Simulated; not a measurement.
## GaBO3 (R-3c):As_O, thermodynamic levels from a 80-atom cell

Charge states of As_O in GaBO3 (R-3c), set against the band edges. Model: a cell of 80 host atoms with 1 O taken out and 1 As put in.

Calculated with an electronic-structure code; place-levels on PBEsol runs: charge-transition levels and formation energies with image-charge correction and potential alignment at the atomic sites.

Most raw output is cut from this account.

### 1. The starting structure

The cell holds 80 atoms: 16 Ga, 16 B, 47 O and 1 As. Cell: a = 10.832 Å, b = 10.832 Å, c = 10.832 Å, α = 50.1°, β = 50.1°, γ = 50.1°. It derives from GaBO3 (space group R-3c). Nearest the centre at fractional (0.625, 0.474, 0.276): As46 at 0.00 Å, B63 at 1.38 Å, Ga72 at 1.99 Å, Ga41 at 1.99 Å, O77 at 2.39 Å, O25 at 2.39 Å, O68 at 2.75 Å, O28 at 2.75 Å.

Known beforehand: the electronic dielectric constant, (3.90, 3.90, 3.48), and the static one, (10.39, 10.39, 11.08), computed on the host (DFPT, PBEsol).

The cell's shortest repeat is 9.2 Å.

### 2. Charge states

Levels follow from differences of total energies between charge states, each relaxed by itself.

Random displacements of about 0.08 Å break the site symmetry at the start, so that the relaxation can reach a distorted minimum if there is one. Forces are taken at one point at (¼, ¼, ¼). The cell holds 1 electron more than the neutral one, with a uniform background that keeps it neutral on the whole.

One state's input; the others differ in charge, spin, start and seed, and in occupations where the table says so.

qm1.relax/input.yaml

```yaml
crystal:
  lattice:
    - [4.58490462, 2.64709591, 9.44984534]
    - [-4.58490462, 2.64709591, 9.44984534]
    - [0.0, -5.29419183, 9.44984534]
  atoms:
    - { symbol: Ga, position: [0.25, 0.25, 0.25] }
    - { symbol: Ga, position: [0.0, 0.0, 0.0] }
[... 1 atom line left out ...]
    - { symbol: B, position: [0.375, 0.375, 0.375] }
[... 10 atom lines left out ...]
    - { symbol: O, position: [0.47446154, 0.27553846, 0.625] }
[... 6 atom lines left out ...]
    - { symbol: Ga, position: [0.0, 0.5, 0.0] }
[... 2 atom lines left out ...]
    - { symbol: O, position: [0.47446154, 0.77553846, 0.125] }
[... 1 atom line left out ...]
    - { symbol: O, position: [0.27553846, 0.625, 0.47446154] }
    - { symbol: O, position: [0.375, 0.52553846, 0.22446154] }
[... 12 atom lines left out ...]
    - { symbol: Ga, position: [0.75, 0.25, 0.25] }
[... 2 atom lines left out ...]
    - { symbol: B, position: [0.875, 0.375, 0.375] }
    - { symbol: O, position: [0.97446154, 0.27553846, 0.125] }
    - { symbol: As, position: [0.625, 0.47446154, 0.27553846] }
    - { symbol: O, position: [0.77553846, 0.125, 0.47446154] }
[... 1 atom line left out ...]
    - { symbol: O, position: [0.72446154, 0.375, 0.02553846] }
    - { symbol: O, position: [0.52553846, 0.22446154, 0.375] }
[... 2 atom lines left out ...]
    - { symbol: B, position: [0.625, 0.125, 0.625] }
[... 5 atom lines left out ...]
    - { symbol: O, position: [0.72446154, 0.375, 0.52553846] }
[... 3 atom lines left out ...]
    - { symbol: B, position: [0.625, 0.625, 0.125] }
[... 4 atom lines left out ...]
    - { symbol: O, position: [0.875, 0.52553846, 0.22446154] }
[... 1 atom line left out ...]
    - { symbol: O, position: [0.52553846, 0.72446154, 0.375] }
[... 1 atom line left out ...]
    - { symbol: Ga, position: [0.5, 0.5, 0.5] }
[... 4 atom lines left out ...]
    - { symbol: O, position: [0.77553846, 0.625, 0.97446154] }
[... 2 atom lines left out ...]
    - { symbol: O, position: [0.52553846, 0.72446154, 0.875] }
  host:
    repeats: [2, 2, 2]
    atoms:
      - { symbol: Ga, position: [0.5, 0.5, 0.5] }
      - { symbol: Ga, position: [0.0, 0.0, 0.0] }
      # ... 8 more atoms of the perfect host
total_charge: -1
basis:
  ecutwfc: 420
  xc_grid: 2
hamiltonian:
  xc: pbesol
kpoints:
  mp_grid: { grid: [1, 1, 1], shift: [0.25, 0.25, 0.25] }
scf:
  occupations: { method: fixed }
  max_iter: 100
output:
  forces: true
  charged_corrections:
    epsilon: [3.9, 3.9, 3.48]
    static_epsilon: [10.39, 10.39, 11.08]
    defect_position: [0.625, 0.474446, 0.275554]
relax:
  f_tol: 0.02
  max_steps: 80
  random_displacement: { amplitude: 0.08, seed: 145 }
checkpoint:
  write: "../qm1.relax.run"
  compress: false
  write_wavefunctions: true
  write_every: 100000
```

Run with:

```
> dft run input.yaml --threads 4 --pin off --max-ram 6594MiB --backend cpu --events-out ev --progress --plain --runs-dir out
```

The run of this state that the levels use, under PBEsol:

qm1.point/input.yaml

```yaml
crystal:
  checkpoint: "../qm1.relax.run"
  host: checkpoint
total_charge: -1
basis:
  ecutwfc: 420
  xc_grid: 2
hamiltonian:
  xc: pbesol
kpoints:
  mp_grid: { grid: [1, 1, 1], shift: [0.25, 0.25, 0.25] }
scf:
  occupations: { method: fixed }
  max_iter: 100
output:
  forces: true
  eigenvalues: true
  charged_corrections:
    epsilon: [3.9, 3.9, 3.48]
    static_epsilon: [10.39, 10.39, 11.08]
    defect_position: [0.625, 0.474446, 0.275554]
  eigenstates: { localisation: true }
  populations: true
  band_densities: [{ bands: [v1, v1] }, { bands: [c1, c1] }]
  write_density: true
  write_potential: true
  volumetric_format: npy
  elf: true
checkpoint:
  read: "../qm1.relax.run"
  write: "../qm1.point.run"
  compress: false
  write_wavefunctions: false
  write_every: 100000
```

Relaxations under PBEsol at one point at (¼, ¼, ¼); times on 4 threads of Arm Neoverse V2, shared host:

```tsv
charge	moment (μB)	occupations	outcome	steps	largest displacement against the far atoms (Å)	time
−1	0	fixed	converged	11	0.53	2.4 min
0	1	fixed	converged	8	0.37	3.6 min
```

Single points under PBEsol at one point at (¼, ¼, ¼); times on 4 threads of Arm Neoverse V2, shared host:

```tsv
charge	moment (μB)	occupations	outcome	time
−1	0	fixed	converged	16 s
0	1	fixed	converged	37 s
```

Distances (Å) from As46 to the nearest atoms after relaxation with PBEsol:

```tsv
charge	moment (μB)	1.	2.	3.	4.	5.	6.
−1	0	B 1.91	B 2.11	Ga 2.20	Ga 2.23	O 2.61	O 2.63
0	1	B 1.87	Ga 2.22	Ga 2.22	O 2.72	O 2.73	O 2.74
```

### 3. place-levels, PBEsol

A charged cell interacts with its images and the background, and its potential has another zero than the host's. place-levels removes the first by a point-charge model, screened by the static dielectric constant since the ions have relaxed around the charge, and the second by comparing potentials at atoms far from the defect.

The host is a run of the defect-free crystal in the same cutoffs, grids and k-points, so that basis and sampling errors cancel in part in the differences. Chemical potentials are energies per atom of O (O2 molecule) and As (grey arsenic (A7)), run with the same functional and cutoff.

levels.point.yaml

```yaml
host:
  run: host.point.run
states: [qm1.point.run, q0_M1.point.run]
geometry_from:
  qm1.point.run: qm1.relax.run
  q0_M1.point.run: q0_M1.relax.run
  host.point.run: host.relax.run
chemical_potentials:
  O:
    energy: -558.282649
    dataset: "<sha256 of the dataset>"
  As:
    energy: -4813.023712
    dataset: <sha256 of the dataset>
```

Run with:

```
> dft place-levels levels.point.yaml -- --threads 4 --pin off --max-ram 6594MiB
```

Elapsed: 6 s, on 4 threads of Arm Neoverse V2, shared host.

Under PBEsol the gap is 4.16 eV, (0/−1) 2.97 eV.

Levels between the charges placed, in eV above the valence top:

```tsv
	gap (eV)	(0/−1)
PBEsol	4.16	2.97
```

Corrections by state:

```tsv
charge	moment (μB)	image terms and alignment (eV)	band filling (eV)	ε used	over the lowest of its charge, as the program ranks them, band filling apart (eV)
0	1.0	0.000	-	-	0.000
−1	0.0	-0.090	-	principal values (10.39, 10.39, 11.08)	0.000
```

From the program's caveats on the states, each cut to its opening words:

- charge 0 (1 μB): flagged: stability check not made
- charge −1: how wide its charge is, is not read beside other atoms or cores, and a band state would take no correction
- charge −1: its displacements don't fall off away from the defect: farther atoms stand 0.054 Å off the host's places

Chemical potentials of the elements' reference phases, run alike. Formation energies (elemental references), with the Fermi level at the valence top and at the conduction bottom (gap 4.16 eV):

```tsv
charge	at valence top (eV)	at conduction bottom (eV)	correction included (eV)
0	8.89	8.89	0.00
−1	11.86	7.71	-0.09
```

```json
{"Fermi level (eV)": "0.00", "lowest formation energy (eV)": "8.89"}
{"Fermi level (eV)": "0.38", "lowest formation energy (eV)": "8.89"}
{"Fermi level (eV)": "0.75", "lowest formation energy (eV)": "8.89"}
{"Fermi level (eV)": "1.13", "lowest formation energy (eV)": "8.89"}
{"Fermi level (eV)": "1.51", "lowest formation energy (eV)": "8.89"}
{"Fermi level (eV)": "1.89", "lowest formation energy (eV)": "8.89"}
{"Fermi level (eV)": "2.27", "lowest formation energy (eV)": "8.89"}
{"Fermi level (eV)": "2.65", "lowest formation energy (eV)": "8.89"}
{"Fermi level (eV)": "3.02", "lowest formation energy (eV)": "8.84"}
{"Fermi level (eV)": "3.40", "lowest formation energy (eV)": "8.46"}
{"Fermi level (eV)": "3.78", "lowest formation energy (eV)": "8.08"}
{"Fermi level (eV)": "4.16", "lowest formation energy (eV)": "7.71"}
```

### 4. Placing the levels, LDA

LDA on the same structure is run to see how far the result rests on the functional, though not on the errors that semilocal functionals share.

qm1.lda/input.yaml, as its differences from qm1.point/input.yaml of step 2:

```diff
@@ -8,3 +8,3 @@
 hamiltonian:
-  xc: pbesol
+  xc: lda
 kpoints:
@@ -12,3 +12,3 @@
 scf:
-  occupations: { method: fixed }
+  occupations: { method: fermi_dirac, width: 0.01 }
   max_iter: 100
@@ -27,6 +27,4 @@
   volumetric_format: npy
-  elf: true
 checkpoint:
-  read: "../qm1.relax.run"
-  write: "../qm1.point.run"
+  write: "../qm1.lda.run"
   compress: false
```

It took 27 s on 4 threads; peak memory 1.6 GiB; 1.7 min of CPU time.

levels.lda.yaml

```yaml
host:
  run: host.lda.run
states: [qm1.lda.run, q0_M1.lda.run]
geometry_from:
  qm1.lda.run: qm1.relax.run
  q0_M1.lda.run: q0_M1.relax.run
  host.lda.run: host.relax.run
chemical_potentials:
  O:
    energy: -552.351713
    dataset: "<sha256 of the dataset>"
  As:
    energy: -4773.673009
    dataset: <sha256 of the dataset>
```

Run with:

```
> dft place-levels levels.lda.yaml -- --threads 4 --pin off --max-ram 6594MiB
```

It took 5.5 s on 4 threads.

Under LDA the gap is 4.15 eV, (0/−1) 2.97 eV; the stage before (PBEsol) gave a gap of 4.16 eV and levels within 0.01 eV of these.

### 5. Another choice

In this try the input is made faulty on purpose, to show what that does.

Another version of the file is tried.

levels.try1.yaml is levels.point.yaml with these lines changed:

```diff
+defect_position:
+  qm1.point.run: [0.125, 0.9744, 0.7756]
```

Run with:

```
> dft place-levels levels.try1.yaml -- --threads 4 --pin off --max-ram 6594MiB
```

The job ended after 0.13 s (4 threads of Arm Neoverse V2, shared host).

The change: the charge placed away from the defect.

The command refused this file.

### 6. Cost and result

Levels between neighbouring charges, in eV above each run's own valence top:

```tsv
	gap (eV)	(0/−1)	CPU time a state at this stage (restarts are quicker than cold starts)
PBEsol, (¼, ¼, ¼)	4.16	2.97	1.7 min
LDA on PBEsol structures, (¼, ¼, ¼)	4.15	2.97	3 min
```

### 7. Outcome

```yaml
gap_of_the_host: 4.16 eV (PBEsol)
level_0_minus_1: 2.97 eV above the valence top
lowest_of_the_charges_placed_just_above_the_valence_top_0p02_ev: 0
lowest_of_the_charges_placed_just_below_the_conduction_bottom_0p02_ev: −1
lowest_formation_energy_at_mid_gap_of_the_charges_run_elemental_references: 8.89 eV
```

In words: Of the charges placed (−1 and 0), the lowest changes at 2.97 eV (0/−1) above the valence top, in a gap of 4.16 eV. Charges above 0 and below −1 were not placed, so these runs say nothing of levels that involve them. States placed: 0 at 1 μB; −1 at 0 μB. Other spin states or structures, where not listed, weren't placed. As is taken at its element; compounds, which aren't counted here, bound the chemical potentials and would shift these formation energies. What this leaves open: one k-point off the zone centre stands for the whole zone; PBEsol makes the gap too small and tends to spread out bound carriers; where a gas molecule sets a chemical potential or the host's formation energy, its binding is uncorrected.

[Logs are printed without paths, hosts, clocks, repeated set-up lines and the standing remarks that a program may print on its own settings, such as how far it seeks lower states.]

[Hosts, paths, dates, database ids (printed as entryN), source tags and the programs' standing remarks are cut or masked in the printed files.]

[Where a table of states has a column of steps, it counts the stored structures, which are thinned; the runs took as many ionic steps or more.]

[A defect's name tells the site on which it was built; relaxed atoms can leave that site.]

[For some hosts the program warned that the k-mesh of the response run may be too coarse for force constants and the static dielectric constant; such warnings are not shown here.]
